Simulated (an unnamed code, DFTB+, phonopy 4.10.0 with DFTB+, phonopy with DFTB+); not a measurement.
**NbH2 (Fm-3m): a ladder of cost for phonons**

Wanted: phonons of NbH2 (Fm-3m) from tight binding beside DFT.

Main program and level: unnamed code; DFT LDA, scalar-relativistic, plane waves, PAW (first level).

Most raw output is cut from this account.

## 1. Starting point

It takes space group Fm-3m (No. 225, cubic). The conventional cell has a = 4.563 Å, b = 4.563 Å, c = 4.563 Å, α = 90.00°, β = 90.00°, γ = 90.00°. Nb has 8 H at 1.98 Å nearest. Nearest to H lie 4 Nb at 1.98 Å. Farther neighbours are not listed.

## 2. A probe with smearing

A cheap run with smearing and empty bands tells whether the crystal has a gap, which sets the smearing width and the k meshes later on.

Input file input.yaml:

```yaml
crystal:
  lattice:
    - [-2.2815, 0.0, 2.2815]
    - [0.0, 2.2815, 2.2815]
    - [-2.2815, 2.2815, 0.0]
  atoms:
    - { symbol: Nb, position: [0.0, 0.0, 0.0] }
    - { symbol: H, position: [0.75, 0.75, 0.75] }
    - { symbol: H, position: [0.25, 0.25, 0.25] }
kpoints:
  mp_grid: { grid: [6, 6, 6] }
hamiltonian:
  xc: lda
scf:
  occupations: { method: gaussian, width: 0.1 }
output:
  forces: true
  stress: true
  eigenvalues: true
```

On the command line:

```console
$ dft run input.yaml --threads 2 --pin off --max-ram 5120MiB --backend cpu --events-out ev --progress --plain --runs-dir out
```

The job ended after 0.3 s (2 threads of Intel Xeon Platinum 8488C (Sapphire Rapids), shared host; peak memory 0.32 GiB).

Numbers from this step:

| Quantity | Value |
| --- | --- |
| pressure | -8.423 GPa |
| volume per atom | 7.917 Å³ |
| gap on the k-mesh | 0 eV |

No gap opens on this mesh, so smearing is kept; the start stands at -8.4 GPa.

## 3. Rough relaxation

The start is far from rest, so a first relaxation with loose thresholds takes it most of the way.

input.yaml: that of step 2 with these lines changed.

```diff
@@ -10,3 +10,3 @@
 kpoints:
-  mp_grid: { grid: [6, 6, 6] }
+  mp_grid: { grid: [8, 8, 8] }
 hamiltonian:
@@ -19 +19,6 @@
   eigenvalues: true
+relax:
+  adjacent_minimum: "off"
+  f_tol: 0.05
+  max_steps: 80
+  cell: { stress_tol: 0.5 }
```

Elapsed: 1.4 s, on 2 threads; peak memory 0.33 GiB.

Relaxation path:

| step | energy less that of the first step (eV) | largest force component (eV/Å) | pressure (GPa) | volume (Å³) |
| --- | --- | --- | --- | --- |
| 1 | 0.0000 | 0.0000 | -7.98 | 23.75 |
| 2 | 0.0359 | 0.0000 | 15.09 | 21.28 |
| 3 | -0.0269 | 0.0000 | -0.85 | 22.83 |
| 4 | -0.0273 | 0.0000 | 0.06 | 22.73 |
| 5* | -0.0263 | 0.0000 | 0.04 | 22.73 |

Relaxation steps marked * repeat the geometry before them on a plane-wave basis chosen anew for their cell, so energy and pressure can jump there. Relaxation step 2 was tried and not accepted.

Forces are held to the 48 operations that the run works with; a distortion that breaks them can't arise in this run.

| conventional cell, symmetrised | before | after | change |
| --- | --- | --- | --- |
| a (Å) | 4.563 | 4.497 | -1.5 % |
| b (Å) | 4.563 | 4.497 | -1.5 % |
| c (Å) | 4.563 | 4.497 | -1.5 % |
| volume (Å³/atom) | 7.92 | 7.58 | -4.3 % |

The relaxed structure:

```xyz
3
Lattice="-2.2483 0.0000 2.2483 0.0000 2.2483 2.2483 -2.2483 2.2483 0.0000" Properties=species:S:1:pos:R:3 pbc="T T T"
Nb    0.0000    0.0000    0.0000
H    -3.3724    3.3724    3.3724
H    -1.1241    1.1241    1.1241
```

Worked out from the results:

```
pressure        : 0.03519 GPa
volume per atom : 7.576 Å³
```

## 4. Relaxing the cell and atoms

Harmonic phonons need atoms free of forces, and the cell at zero pressure is wanted, so the reference level first brings cell and atoms to rest.

input.yaml, the sections that differ from step 3:

```yaml
crystal:
  lattice:
    - [-2.2482910176, 0.0, 2.2482910176]
    - [0.0, 2.2482910176, 2.2482910176]
    - [-2.2482910176, 2.2482910176, 0.0]
  atoms:
    - { symbol: Nb, position: [0.0, 0.0, 0.0] }
    - { symbol: H, position: [0.75, 0.75, 0.75] }
    - { symbol: H, position: [0.25, 0.25, 0.25] }
kpoints:
  mp_grid: { grid: [14, 14, 14] }
relax:
  adjacent_minimum: "off"
  f_tol: 0.005
  max_steps: 80
  cell: { stress_tol: 0.05 }
# hamiltonian, scf, output: as in step 3
```

Wall time 2.8 s (2 threads); peak memory 0.37 GiB; 5.2 s of CPU time.

Little changed from the start: no atom moved by 0.005 Å and no cell edge by 0.1 %.

Numbers from this step:

- pressure: -8.57e-4 GPa
- volume per atom: 7.571 Å³

## 5. Tight relaxation

Linear response wants forces and stress near zero, so the relaxation is tightened. Mesh or smearing change with it, which can move the cell a little.

Input file input.yaml:

```yaml
crystal:
  lattice:
    - [-2.2477560746, 0.0, 2.2477560746]
    - [0.0, 2.2477560746, 2.2477560746]
    - [-2.2477560746, 2.2477560746, 0.0]
  atoms:
    - { symbol: Nb, position: [0.0, 0.0, 0.0] }
    - { symbol: H, position: [0.75, 0.75, 0.75] }
    - { symbol: H, position: [0.25, 0.25, 0.25] }
kpoints:
  mp_grid: { grid: [16, 16, 16] }
hamiltonian:
  xc: lda
scf:
  occupations: { method: methfessel_paxton, width: 0.15 }
output:
  forces: true
  stress: true
  eigenvalues: true
relax:
  adjacent_minimum: "off"
  f_tol: 0.001
  max_steps: 60
  cell: { stress_tol: 0.01 }
```

Run time: 3.4 s. Hardware: 2 threads; peak memory 0.4 GiB.

Little changed from the start: no atom moved by 0.005 Å and no cell edge by 0.1 %.

Numbers from this step:

```yaml
pressure: -9.62e-5 GPa
volume_per_atom: 7.569 Å³
```

The pressure is down to 9.6e-5 GPa, small enough for phonons.

## 6. Linear response in the unnamed code

Linear response needs no supercell and no finite shift, so it serves as the reference.

Input file input.yaml:

```yaml
crystal:
  lattice:
    - [-2.2475952301, 0.0, 2.2475952301]
    - [0.0, 2.2475952301, 2.2475952301]
    - [-2.2475952301, 2.2475952301, 0.0]
  atoms:
    - { symbol: Nb, position: [0.0, 0.0, 0.0] }
    - { symbol: H, position: [0.75, 0.75, 0.75] }
    - { symbol: H, position: [0.25, 0.25, 0.25] }
kpoints:
  mp_grid: { grid: [18, 18, 18] }
hamiltonian:
  xc: lda
scf:
  occupations: { method: methfessel_paxton, width: 0.15 }
output:
  eigenvalues: true
phonons:
  method: dfpt
  qmesh: [3, 3, 3]
  temperatures: { t_max: 1000, t_step: 50 }
  qpath:
    path:
      - [[0.0, 0.0, 0.0], [0.0, 0.5, 0.5], [0.0, 0.625, 0.375]]
      - [[-0.375, 0.375, 0.0], [0.0, 0.0, 0.0], [0.0, 0.5, 0.0], [-0.25, 0.5, 0.25], [0.0, 0.5, 0.5]]
    npoints: 12
```

Run time: 2.9 min. Hardware: 2 threads; peak memory 2.1 GiB; 5.7 min of CPU time.

Worked out from the results:

```yaml
sum_rule_residual_before_enforcement: 4.37e-5 eV/Å²
lowest_frequency_on_the_path: 0 cm⁻¹
share_of_modes_beyond_3i_cm_minus1_on_the_dense_interpolated_mesh: 0
mean_frequency: 911.3 cm⁻¹
debye_temperature_second_moment: 1961 K
logarithmic_mean_frequency: 634.8 cm⁻¹
highest_optical_zone_centre_mode_no_lo_to_term: 1314 cm⁻¹
lowest_optical_zone_centre_mode: 1134 cm⁻¹
lowest_mode_on_the_q_mesh_acoustic_ones_at_the_zone_centre_apart: 116.5 cm⁻¹
zero_point_energy_per_atom: 169.5 meV
heat_capacity_at_300_k: 9.245 J/(mol atoms K)
vibrational_entropy_at_300_k: 11.26 J/(mol atoms K)
```

Frequencies (cm⁻¹) at each irreducible wavevector; negative means imaginary. Frequencies by wavevector:

| q (fractions) | star | mode 1 | mode 2 | mode 3 | mode 4 | mode 5 | mode 6 | mode 7 | mode 8 | mode 9 |
| --- | --- | --- | --- | --- | --- | --- | --- | --- | --- | --- |
| 0 0 0 | 1 | 0 | 0 | 0 | 1134 | 1134 | 1134 | 1314 | 1314 | 1314 |
| 0 0 0.3333 | 8 | 116.5 | 116.5 | 195.6 | 1177 | 1177 | 1278 | 1329 | 1339 | 1339 |
| 0 0.3333 0.3333 | 6 | 144.4 | 144.4 | 200.9 | 1213 | 1213 | 1234 | 1354 | 1354 | 1364 |
| 0 0.3333 -0.3333 | 12 | 159.6 | 194.4 | 203.9 | 1228 | 1249 | 1271 | 1306 | 1330 | 1405 |

No LO-TO term; unit eigenvectors of the mass-weighted matrix. The modes at Γ (shares of kinetic energy by element, %):

| mode | frequency (cm⁻¹) | symmetry | Nb % | H % |
| --- | --- | --- | --- | --- |
| 1 | 0.0 | T1u | 98 | 2 |
| 2 | 0.0 | T1u | 98 | 2 |
| 3 | 0.0 | T1u | 98 | 2 |
| 4 | 1133.7 | T1u | 2 | 98 |
| 5 | 1133.7 | T1u | 2 | 98 |
| 6 | 1133.7 | T1u | 2 | 98 |
| 7 | 1314.4 | T2g | 0 | 100 |
| 8 | 1314.4 | T2g | 0 | 100 |
| 9 | 1314.4 | T2g | 0 | 100 |

Displacements in mode 6 (1133.7 cm⁻¹), the largest set to 1:
```
Nb1  0.00 -0.02  0.00
H2   0.18  1.00 -0.04
H3   0.18  1.00 -0.04
```

Displacements in mode 9 (1314.4 cm⁻¹), the largest set to 1:
```
Nb1  0.00  0.00  0.00
H2  -0.31 -1.00 -0.16
H3   0.31  1.00  0.16
```

The lowest mode on the 3×3×3 mesh, acoustic ones at Γ apart, lies at 117 cm⁻¹.

## 7. Displaced cells, DFTB+ GFN1-xTB

Moving one atom of a 3×3×3 supercell by 0.02 Å and reading all forces gives a row of force constants; symmetry keeps the number of cells small. Extended tight binding keeps a minimal basis and fitted matrix elements, to save cost against DFT; its parameters were fitted to molecules.

This step: GFN1-xTB tight binding, periodic (DFTB+ 25.1).

Input file forces.py:

```python
import os
import numpy as np
from ase.io import read, write
from ase.units import Rydberg
from ase.calculators.dftb import Dftb
from glob import glob

def calculator(label):
    return Dftb(label=label, directory=label, kpts={'size': (6, 6, 6), 'gamma': True}, Hamiltonian_='xTB', Hamiltonian_Method='GFN1-xTB', Hamiltonian_SCCTolerance=1e-8, Hamiltonian_MaxSCCIterations=200, Hamiltonian_Filling='Fermi { Temperature [K] = 1160 }', Hamiltonian_Mixer='Broyden { MixingParameter = 0.1 }')

forces = []
for name in sorted(glob('POSCAR-*')):
    atoms = read(name, format='vasp')
    atoms.calc = calculator(name.replace('POSCAR', 'disp'))
    forces.append(atoms.get_forces())
    print(name, 'energy', round(atoms.get_potential_energy(), 6), 'eV  largest force', round(float(abs(forces[-1]).max()), 5), 'eV/A', flush=True)
np.save('forces.npy', np.array(forces))
```

Input file POSCAR:

```
Nb H 
 1.0000000000000000
    -2.2475952301368687    0.0000000000000000    2.2475952301368687
     0.0000000000000000    2.2475952301368687    2.2475952301368687
    -2.2475952301368687    2.2475952301368687    0.0000000000000000
 Nb  H  
   1   2
Direct
 -0.0000000000000000  0.0000000000000000 -0.0000000000000000
  0.7500000000000000  0.7500000000000000  0.7500000000000000
  0.2500000000000000  0.2500000000000000  0.2500000000000000
```

Input file displace.py:

```python
import phonopy
from phonopy.interface.calculator import read_crystal_structure, write_supercells_with_displacements
cell, info = read_crystal_structure('POSCAR', interface_mode='vasp')
ph = phonopy.Phonopy(cell, supercell_matrix=[3, 3, 3], primitive_matrix='P')
ph.generate_displacements(distance=0.02)
write_supercells_with_displacements('vasp', ph.supercell, ph.supercells_with_displacements)
ph.save('phonopy_disp.yaml')
print(len(ph.supercells_with_displacements), 'displaced supercells of', len(ph.supercell), 'atoms')
```

On the command line:

```console
$ python displace.py
$ OMP_NUM_THREADS=2 python forces.py
```

The largest force components lie between 0.030 and 0.054 eV/Å.

## 8. Force constants by phonopy, DFTB+ GFN1-xTB

Forces over shifts give the constants, symmetry fills in the rest, and the drift of the forces is removed so that the acoustic modes vanish at Γ. Only wavevectors that fit the supercell are exact.

Input file phonons.py:

```python
import numpy as np
import phonopy

ph = phonopy.load('phonopy_disp.yaml', produce_fc=False, is_nac=False)
f = np.load('forces.npy')
ph.forces = f - f.mean(axis=1, keepdims=True)
ph.produce_force_constants()
ph.symmetrize_force_constants()
ph.run_mesh([3, 3, 3], is_gamma_center=True)
m = ph.get_mesh_dict()
for q, w, x in zip(m['qpoints'], m['weights'], m['frequencies']):
    print('q', np.round(q, 4), 'weight', w, 'THz', np.round(x, 3))
ph.run_mesh([15, 15, 15], is_gamma_center=True)
ph.run_thermal_properties(temperatures=[100, 300], cutoff_frequency=0.05)
for t, F, S, C in zip(*ph.thermal_properties.thermal_properties):
    print(f'T {t:.0f} K  F {F:.3f} kJ/mol  S {S:.3f} J/K/mol  Cv {C:.3f} J/K/mol')
```

On the command line:

```console
$ python phonons.py
```

Worked out from the results:

| Quantity | Value |
| --- | --- |
| mean frequency | 529.3 cm⁻¹ |
| Debye temperature (second moment) | 1152 K |
| logarithmic mean frequency | 369.1 cm⁻¹ |
| highest optical zone-centre mode (no LO-TO term) | 774.1 cm⁻¹ |
| lowest optical zone-centre mode | 539.4 cm⁻¹ |
| lowest mode on the q mesh (acoustic ones at the zone centre apart) | 77.66 cm⁻¹ |
| zero-point energy per atom | 98.44 meV |
| heat capacity at 300 K | 14.62 J/(mol atoms K) |
| vibrational entropy at 300 K | 17.57 J/(mol atoms K) |

No LO-TO term; unit eigenvectors of the mass-weighted matrix. The modes at Γ (shares of kinetic energy by element, %):

| mode | frequency (cm⁻¹) | symmetry | Nb % | H % |
| --- | --- | --- | --- | --- |
| 1 | 0.0 | T1u | 98 | 2 |
| 2 | 0.0 | T1u | 98 | 2 |
| 3 | 0.0 | T1u | 98 | 2 |
| 4 | 539.3 | T1u | 2 | 98 |
| 5 | 539.3 | T1u | 2 | 98 |
| 6 | 539.3 | T1u | 2 | 98 |
| 7 | 774.1 | T2g | 0 | 100 |
| 8 | 774.1 | T2g | 0 | 100 |
| 9 | 774.1 | T2g | 0 | 100 |

Displacements in mode 4 (539.3 cm⁻¹), the largest set to 1:
```
Nb1  0.00 -0.02  0.00
H2   0.09  1.00  0.06
H3   0.09  1.00  0.06
```

Displacements in mode 7 (774.1 cm⁻¹), the largest set to 1:
```
Nb1  0.00  0.00  0.00
H2  -0.10 -1.00 -0.08
H3   0.10  1.00  0.08
```

Frequencies (cm⁻¹) at each irreducible wavevector; negative means imaginary. Frequencies by wavevector:

| q (fractions) | star | mode 1 | mode 2 | mode 3 | mode 4 | mode 5 | mode 6 | mode 7 | mode 8 | mode 9 |
| --- | --- | --- | --- | --- | --- | --- | --- | --- | --- | --- |
| 0 0 0 | 1 | 0 | 0 | 0 | 539.4 | 539.4 | 539.4 | 774.1 | 774.1 | 774.1 |
| 0.3333 0 0 | 8 | 86.09 | 86.09 | 97.84 | 648.4 | 648.4 | 656.7 | 787.9 | 787.9 | 839.2 |
| 0.3333 0.3333 0 | 6 | 77.66 | 77.66 | 124.6 | 573.1 | 573.1 | 675.5 | 825.6 | 942.3 | 942.3 |
| -0.3333 0.3333 0 | 12 | 98.74 | 107.3 | 112.9 | 566.1 | 668.5 | 698.6 | 854.4 | 868.7 | 910.1 |

Phonopy, no LO-TO term. Phonon branches along the path, in cm⁻¹:

| point | branch 1 | branch 2 | branch 3 | branch 4 | branch 5 | branch 6 | branch 7 | branch 8 | branch 9 |
| --- | --- | --- | --- | --- | --- | --- | --- | --- | --- |
| Γ | 0 | 0 | 0 | 539 | 539 | 539 | 774 | 774 | 774 |
| halfway | 61 | 61 | 107 | 568 | 568 | 704 | 745 | 892 | 892 |
| X | 94 | 94 | 137 | 570 | 570 | 652 | 896 | 989 | 989 |
| halfway | 94 | 96 | 134 | 574 | 588 | 652 | 896 | 968 | 970 |
| U | 97 | 102 | 123 | 573 | 632 | 671 | 889 | 917 | 921 |
| jump to K | 97 | 102 | 123 | 573 | 632 | 671 | 889 | 917 | 921 |
| halfway | 65 | 85 | 97 | 558 | 674 | 693 | 764 | 789 | 878 |
| Γ | 0 | 0 | 0 | 539 | 539 | 539 | 774 | 774 | 774 |
| halfway | 69 | 69 | 80 | 608 | 608 | 625 | 795 | 795 | 826 |
| L | 101 | 101 | 114 | 683 | 718 | 718 | 745 | 745 | 843 |
| halfway | 98 | 106 | 113 | 581 | 668 | 748 | 786 | 866 | 880 |
| W | 95 | 114 | 114 | 540 | 645 | 782 | 782 | 904 | 950 |
| halfway | 94 | 99 | 130 | 555 | 633 | 649 | 898 | 929 | 972 |
| X | 94 | 94 | 137 | 570 | 570 | 652 | 896 | 989 | 989 |

The phonon density of states has structure finer than the step of the table below, so its rows give means over 50 cm⁻¹, whole bins alone (the curve runs from -10 to 1028 cm⁻¹). Peaks (cm⁻¹: height): H 564.2: 0.0265, 655.6: 0.0188, 890.5: 0.0197; Nb 94.4: 0.0690.

Phonopy on the run's constants, 21x21x21 mesh, Gaussian sigma 7.4 cm-1. The phonon density of states by wavenumber; means over each step; values in 1/cm⁻¹/cell:

| wavenumber (cm⁻¹) | H | Nb |
| --- | --- | --- |
| 50 | 1.1e-4 | 0.00834 |
| 100 | 1.5e-4 | 0.0471 |
| 150 | 3.8e-6 | 0.00399 |
| 200 | 0 | 0 |
| 250 | 0 | 0 |
| 300 | 0 | 0 |
| 350 | 0 | 0 |
| 400 | 0 | 0 |
| 450 | 0 | 0 |
| 500 | 7.8e-6 | 0 |
| 550 | 0.0133 | 1.0e-4 |
| 600 | 0.0127 | 8.4e-5 |
| 650 | 0.0145 | 3.3e-5 |
| 700 | 0.0150 | 2.0e-5 |
| 750 | 0.0109 | 1.0e-5 |
| 800 | 0.0134 | 1.0e-5 |
| 850 | 0.0163 | 5.9e-6 |
| 900 | 0.0160 | 0 |
| 950 | 0.00693 | 0 |
| 1000 | 6.8e-4 | 0 |

Harmonic thermodynamic functions per atom, summed over the density of states scaled to three modes an atom; melting is ignored. Thermodynamic functions:

| T (K) | F_vib (meV/atom) | S (J/mol-atom/K) | C_V (J/mol-atom/K) |
| --- | --- | --- | --- |
| 0 | 98.44 | 0 | 0 |
| 50 | 98.06 | 2.423 | 4.607 |
| 100 | 95.67 | 6.598 | 7.178 |
| 200 | 85.62 | 12.51 | 10.54 |
| 300 | 70 | 17.57 | 14.62 |
| 400 | 49.33 | 22.23 | 17.69 |
| 500 | 24.09 | 26.41 | 19.72 |
| 600 | -5.24 | 30.13 | 21.06 |
| 700 | -38.22 | 33.45 | 21.97 |
| 800 | -74.46 | 36.42 | 22.6 |
| 900 | -113.6 | 39.11 | 23.05 |
| 1000 | -155.4 | 41.56 | 23.39 |

The highest mode goes from 1428 cm⁻¹ in the first level to 989 cm⁻¹ in the same cell, which was relaxed with LDA and not with GFN1-xTB.

## 9. The two compared: unnamed-code LDA and DFTB+ GFN1-xTB

Modes are matched by rank at each shared wavevector, so modes of unlike symmetry can be paired where their order differs.

Numbers from this step:

- root-mean-square difference: 470.1 cm⁻¹
- largest difference: 661.6 cm⁻¹
- root-mean-square difference on the path: 448.7 cm⁻¹
- largest difference on the path: 714.9 cm⁻¹

The 12 of 33 modes that differ most. Frequencies side by side:

| q (reciprocal lattice) | mode | unnamed-code LDA (cm⁻¹) | DFTB+ GFN1-xTB (cm⁻¹) |
| --- | --- | --- | --- |
| 0 0 0 | 4 | 1134 | 539.4 |
| 0 0 0 | 5 | 1134 | 539.4 |
| 0 0 0 | 6 | 1134 | 539.4 |
| 0 0 0.3333 | 6 | 1278 | 656.7 |
| 0 0 0.3333 | 7 | 1329 | 787.9 |
| 0 0 0.3333 | 8 | 1339 | 787.9 |
| 0 0.3333 0.3333 | 4 | 1213 | 573.1 |
| 0 0.3333 0.3333 | 5 | 1213 | 573.1 |
| 0 0.3333 0.3333 | 6 | 1234 | 675.5 |
| 0 0.3333 -0.3333 | 4 | 1228 | 566.1 |
| 0 0.3333 -0.3333 | 5 | 1249 | 668.5 |
| 0 0.3333 -0.3333 | 6 | 1271 | 698.6 |

(Continued in part 2 of 2.)

[Host names and launcher messages were left out of these logs when they were recorded.]

[Logs are printed without paths, hosts, clocks, repeated set-up lines and the standing remarks that a program may print on its own settings, such as how far it seeks lower states.]

[Hosts, paths, dates, database ids (printed as entryN), source tags and the programs' standing remarks are cut or masked in the printed files.]
